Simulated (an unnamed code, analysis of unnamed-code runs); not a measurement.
# Zn_Al in AlN (P6_3mc), charge −1, part 3 of 3

How does the lattice of AlN (P6_3mc) respond to Zn_Al at charge −1, and which states lie at the filling edge? The model is a cell of 72 host atoms with 1 Al taken out and 1 Zn put in.

unnamed code; plane-wave PAW DFT, PBE; relaxation and single points of a defect supercell at fixed charge in a uniform background.

So far. Step 3 (Levels and charges at this geometry): Under PBE at the first k-point of a 2×2×2 shifted mesh, the highest filled state is spread over 9 of 72 atoms, and the lowest empty one, 4.96 eV above it, is spread over 67 of 72 atoms.

**4. One more run at this charge**

Level of this step: plane-wave DFT, PBE; single point of a charged defect supercell on the structure relaxed with PBE, settings changed; PAW set soft_1 (unnamed code).

The same structure is run with another model, to see what that does to the forces and levels; the change is named below.

qm1.try0/input.yaml reads:

```yaml
crystal:
  lattice:
    - [9.38927087, 9.0e-08, 0.0]
    - [-4.69463551, 8.13134706, 0.0]
    - [0.0, 0.0, 10.03480661]
  atoms:
    - { symbol: Al, position: [0.22175517, 0.1113175, 0.2497428] }
    - { symbol: Al, position: [0.11075422, 0.22364461, 0.49879473] }
    - { symbol: "N", position: [0.22156996, 0.11094793, 0.44098341] }
    - { symbol: "N", position: [0.11007006, 0.22098816, 0.18980142] }
    - { symbol: Al, position: [0.22189155, 0.1115928, 0.74877402] }
    - { symbol: Al, position: [0.11009266, 0.22182901, 0.9996833] }
    - { symbol: "N", position: [0.22157555, 0.11096178, 0.94018722] }
    - { symbol: "N", position: [0.11047741, 0.22224792, 0.69101386] }
    - { symbol: Al, position: [0.22149141, 0.4443996, 0.24985737] }
    - { symbol: Al, position: [0.11075355, 0.55441788, 0.49879501] }
    - { symbol: "N", position: [0.20816311, 0.43773671, 0.43619507] }
    - { symbol: "N", position: [0.11007224, 0.55639048, 0.18980323] }
    - { symbol: Al, position: [0.22207381, 0.44469102, 0.75083187] }
    - { symbol: Al, position: [0.11009458, 0.55557183, 0.99968491] }
    - { symbol: "N", position: [0.21945656, 0.44338158, 0.94264288] }
    - { symbol: "N", position: [0.11047776, 0.55553703, 0.69101443] }
    - { symbol: Al, position: [0.22175317, 0.77774579, 0.24974233] }
    - { symbol: Al, position: [0.11056261, 0.88893679, 0.49919053] }
    - { symbol: "N", position: [0.22156721, 0.77792901, 0.44098272] }
    - { symbol: "N", position: [0.11056246, 0.88893606, 0.19058019] }
    - { symbol: Al, position: [0.22189047, 0.77760454, 0.74877533] }
    - { symbol: Al, position: [0.11056118, 0.88893523, 0.99930726] }
    - { symbol: "N", position: [0.22157422, 0.77792253, 0.94018804] }
    - { symbol: "N", position: [0.11056204, 0.88893342, 0.69068088] }
    - { symbol: Al, position: [0.55440243, 0.11085517, 0.25054314] }
    - { symbol: Al, position: [0.44508092, 0.22364148, 0.49879735] }
    - { symbol: "N", position: [0.55433834, 0.11082246, 0.44134719] }
    - { symbol: "N", position: [0.44311004, 0.22098827, 0.18980231] }
    - { symbol: Al, position: [0.55489805, 0.1111028, 0.74873757] }
    - { symbol: Al, position: [0.44392691, 0.22182934, 0.99968266] }
    - { symbol: "N", position: [0.55533807, 0.11132425, 0.94025523] }
    - { symbol: "N", position: [0.44396191, 0.22224698, 0.69101575] }
    - { symbol: Al, position: [0.55510022, 0.44439794, 0.24985642] }
    - { symbol: Zn, position: [0.4439022, 0.55560177, 0.50244536] }
    - { symbol: "N", position: [0.56176691, 0.43773189, 0.43619369] }
    - { symbol: "N", position: [0.44389688, 0.5556037, 0.18907097] }
    - { symbol: Al, position: [0.55480791, 0.44468976, 0.7508329] }
    - { symbol: Al, position: [0.44390117, 0.55560512, 0.99745502] }
    - { symbol: "N", position: [0.55612005, 0.44337937, 0.94264487] }
    - { symbol: "N", position: [0.44389581, 0.55560099, 0.70734448] }
    - { symbol: Al, position: [0.55509913, 0.77800941, 0.24985702] }
    - { symbol: Al, position: [0.44507951, 0.8887432, 0.49879638] }
    - { symbol: "N", position: [0.56176439, 0.79133814, 0.43619341] }
    - { symbol: "N", position: [0.44310681, 0.88942684, 0.18980241] }
    - { symbol: Al, position: [0.55480642, 0.77742479, 0.75083142] }
    - { symbol: Al, position: [0.44392505, 0.88940615, 0.99968422] }
    - { symbol: "N", position: [0.55611941, 0.78004927, 0.94264256] }
    - { symbol: "N", position: [0.44395948, 0.88902042, 0.69101378] }
    - { symbol: Al, position: [0.88864282, 0.11085596, 0.25054384] }
    - { symbol: Al, position: [0.77722912, 0.22226672, 0.49850645] }
    - { symbol: "N", position: [0.88867549, 0.11082181, 0.44134678] }
    - { symbol: "N", position: [0.77722884, 0.22226888, 0.19120024] }
    - { symbol: Al, position: [0.88839527, 0.11110136, 0.74873636] }
    - { symbol: Al, position: [0.77723019, 0.22226765, 0.99964498] }
    - { symbol: "N", position: [0.88817703, 0.11132262, 0.94025284] }
    - { symbol: "N", position: [0.77722958, 0.22226944, 0.69041739] }
    - { symbol: Al, position: [0.88864318, 0.44509436, 0.25054299] }
    - { symbol: Al, position: [0.77585846, 0.55441767, 0.49879623] }
    - { symbol: "N", position: [0.88867595, 0.44515884, 0.44134627] }
    - { symbol: "N", position: [0.77851047, 0.55638893, 0.18980413] }
    - { symbol: Al, position: [0.88839723, 0.44460006, 0.7487386] }
    - { symbol: Al, position: [0.77767002, 0.55557042, 0.99968483] }
    - { symbol: "N", position: [0.88817626, 0.44415979, 0.94025739] }
    - { symbol: "N", position: [0.7772524, 0.55553583, 0.69101709] }
    - { symbol: Al, position: [0.88818226, 0.77774489, 0.2497445] }
    - { symbol: Al, position: [0.77585438, 0.8887439, 0.49879603] }
    - { symbol: "N", position: [0.88855123, 0.77792932, 0.44098392] }
    - { symbol: "N", position: [0.77850836, 0.88942598, 0.18980484] }
    - { symbol: Al, position: [0.88790304, 0.77760532, 0.74877413] }
    - { symbol: Al, position: [0.7776708, 0.88940696, 0.99968507] }
    - { symbol: "N", position: [0.88853561, 0.77792159, 0.94018822] }
    - { symbol: "N", position: [0.77724863, 0.8890194, 0.69101334] }
  host:
    repeats: [3, 3, 2]
    atoms:
      - { symbol: Al, position: [0.66666667, 0.33333333, 0.49923537] }
      - { symbol: Al, position: [0.33333333, 0.66666667, 0.99923537] }
      - { symbol: "N", position: [0.66666667, 0.33333333, 0.88076463] }
      - { symbol: "N", position: [0.33333333, 0.66666667, 0.38076463] }
total_charge: -1
basis:
  ecutwfc: 420
  xc_grid: 2
hamiltonian:
  xc: pbe
  dispersion: d3bjatm
  pseudopotentials: { kind: paw, paw: { folder: soft_1 } }
kpoints:
  mp_grid: { grid: [1, 1, 1] }
scf:
  occupations: { method: fermi_dirac, width: 0.01 }
  eigensolver: { kind: davidson }
  mixing: { algorithm: broyden, beta: 0.1, ndim: 2 }
  max_iter: 80
output:
  forces: true
  eigenvalues: true
  charged_corrections:
    epsilon: [4.49, 4.49, 4.72]
    static_epsilon: [8.15, 8.15, 9.65]
    defect_position: [0.444444, 0.555556, 0.499618]
```

On the command line:

```bash
$ dft run input.yaml --threads 4 --pin off --max-ram 7536MiB --backend cpu --events-out ev --progress --plain --runs-dir out
```

Numbers of over 12 decimals in the logs are rounded to 6 here.

What it wrote:

```text
[...]
Crystal: 72 atoms, lattice volume = 766.132 Å³
Basis set: ecut = 420 eV, 14913 PW (Γ), exchange–correlation on 128×128×144 points (8 copies of the dense FFT grid, shifted against one another)
Bands: 221, of which v1, the nominal top of the filled ones, is band 149 counted from 1 (148 counted from 0)
Symmetry: 6 space group operations
[...]
k-points: 1
[...]
SCF iter   1: F=—  HF=-36106.695761 eV  |F-HF|=—  |Δ(HF+E_count)|=         —  Δρ=1.34e-1  dr2=1.68e2  ethr=1.00e-1  ⟨swp⟩=6.0  Hψ=808  notcnv=0
[...]
SCF iter   3: F=—  HF=-36058.744917 eV  |F-HF|=—  |Δ(HF+E_count)|=    3.22e1  Δρ=4.57e-2  dr2=7.38e0  ethr=2.45e-3  ⟨swp⟩=6.0  Hψ=832  notcnv=0  κ⁻¹=1.5e-4(r=2)
automatic band count: iteration 3 solves 165 bands in place of 221: the levels show a gap, and the empty bands left out lie too high to hold charge; the band table lists the bands solved (type scf.n_extra_bands for more)
SCF iter   4: F=—  HF=-36058.756760 eV  |F-HF|=—  |Δ(HF+E_count)|=   1.18e-2  Δρ=2.96e-2  dr2=6.83e0  ethr=2.45e-3  ⟨swp⟩=8.0  Hψ=475  notcnv=0  κ⁻¹=6.0e-3(r=2)
[...]
SCF iter  29: F=-36057.520541 eV  HF=-36057.520541 eV  |F-HF|=2.56e-8  |Δ(HF+E_count)|=   1.94e-8  Δρ=2.97e-6  dr2=5.46e-8  ethr=2.37e-11  ⟨swp⟩=2.0  Hψ=314  notcnv=0
SCF 1 converged in 29 iterations: F = -36057.520541 eV  dr2 = 5.46e-8
  Residual-converged pass: ⟨swp⟩=3.0  Hψ=323  notcnv=0  max |occ|·‖R‖ = 5.4e-6 eV (tolerance 6.7e-6 eV)  dr2=5.91e-8  dr2_onsite=6.66e-8  max |Δocc| = 0.0e0
[...]
SCF converged after 29 iterations
Stability not checked: this state was not tested for a lower state beside it, because the mixer in use, unlike msr1, does not test its closes by its own steps (another_mixer; see scf.mixing.algorithm and scf.lower_state_search)
Free energy (F): -36057.520541 eV
[...]
Internal energy: -36057.520541 eV  (E = F + TS)
E sigma→0 (E₀):  -36057.520541 eV
Fermi energy:    9.229963 eV
[...]
--- Forces (eV/Å), atoms counted from 1 ---
  atom   1  Al    -0.00000000     0.00110247    -0.00023162
  atom   2  Al     0.00061536     0.00121697     0.00160861
  [... 6 atoms left out ...]
  atom   9  Al     0.00045340     0.00026177     0.00030986
  [... 1 atom left out ...]
  atom  11  N      0.00022910     0.00013227    -0.00034312
  [... 21 atoms left out ...]
  atom  33  Al    -0.00045340     0.00026177     0.00030986
  atom  34  Zn     0.00000000     0.00000000     0.00299878
  atom  35  N     -0.00022910     0.00013227    -0.00034312
  [... 1 atom left out ...]
  atom  37  Al    -0.00035449     0.00020466     0.00067595
  [... 2 atoms left out ...]
  atom  40  N     -0.00000000    -0.00000000    -0.00166388
  atom  41  Al     0.00000000    -0.00052355     0.00030986
  [... 1 atom left out ...]
  atom  43  N      0.00000000    -0.00026455    -0.00034312
  [... 1 atom left out ...]
  atom  45  Al     0.00000000    -0.00040933     0.00067595
  [... 27 atoms left out ...]
  max |Σ_I F_I| component: 1.18e-4 eV/Å
[...]
--- Band table (eV) ---
[...]
```

Run time: 14 s. Hardware: 4 threads of Arm Neoverse V2, shared host; peak memory 0.89 GiB.

The change under test: hamiltonian.dispersion = "d3bjatm", scf.eigensolver.kind = "davidson", scf.mixing.algorithm = "broyden", scf.mixing.beta = 0.1 and scf.mixing.ndim = 2. Keys that steer the run, such as step limits, occupations and the start, can differ too, as the input shows.

With another functional, other potentials or another cell content the total energies don't compare. The largest force component is 0.003 eV/Å, against 0.001 at the end of the first run.

From the caveats of place-levels on the PBE run of this state at a 2×2×2 shifted mesh, each cut to its opening words:

- charge −1: it parts from the run at its places by a charge that spreads by about 1.7 Å along one vector (1.4 Å or more is wide), by its potential at epsilon [4.49, 4.49, [...]

**5. Outcome**

```
charge                                                                 : −1
total moment                                                           : none, the run has no spin polarisation
energy gained in the first finished relaxation of this state as set up : 2.98 eV, from the randomly displaced start
largest displacement from the ideal sites                              : 0.17 Å
neighbours of Zn34                                                     : N 2.03, N 2.03, N 2.03, N 2.06, Al 3.08, Al 3.08, Al 3.08, Al 3.11, Al 3.11, Al 3.11, Al 3.12, Al 3.12, Al 3.12, Al 3.12 Å
move of Zn34 off its site                                              : 0.03 Å
highest filled state at the first k-point                              : spread over 9 of 72 atoms
lowest empty state at the first k-point                                : 4.96 eV above it, spread over 67 of 72 atoms
```

At charge −1 the cell relaxes by 2.98 eV from its start (a figure that depends in part on that start) in its first finished relaxation; after the last one (PBE) atoms stand up to 0.17 Å from the ideal sites; at the first k-point the highest filled state is spread over 9 of 72 atoms and the lowest empty one lies 4.96 eV above it. place-levels (PBE) holds charge −1 at 0 μB. The energy fell by 2.981 eV from the randomly displaced start; against the sites as typed, N40 ends farthest off, by 0.17 Å, once the mean shift is taken out. Against a neutral run at the same places, place-levels reads the difference in charge as wide (1.73 Å where it is widest against the cell, wide from 1.41 Å); the carrier so read can be that of either run. What this leaves open: PBE makes the gap too small and tends to spread out bound carriers; force components of up to 0.18 eV/Å remain in a run at the final settings.

[Logs are printed without paths, hosts, clocks, repeated set-up lines and the standing remarks that a program may print on its own settings, such as how far it seeks lower states.]

[Hosts, paths, dates, database ids (printed as entryN), source tags and the programs' standing remarks are cut or masked in the printed files.]

[A defect's name tells the site on which it was built; relaxed atoms can leave that site.]

[For some hosts the program warned that the k-mesh of the response run may be too coarse for force constants and the static dielectric constant; such warnings are not shown here.]
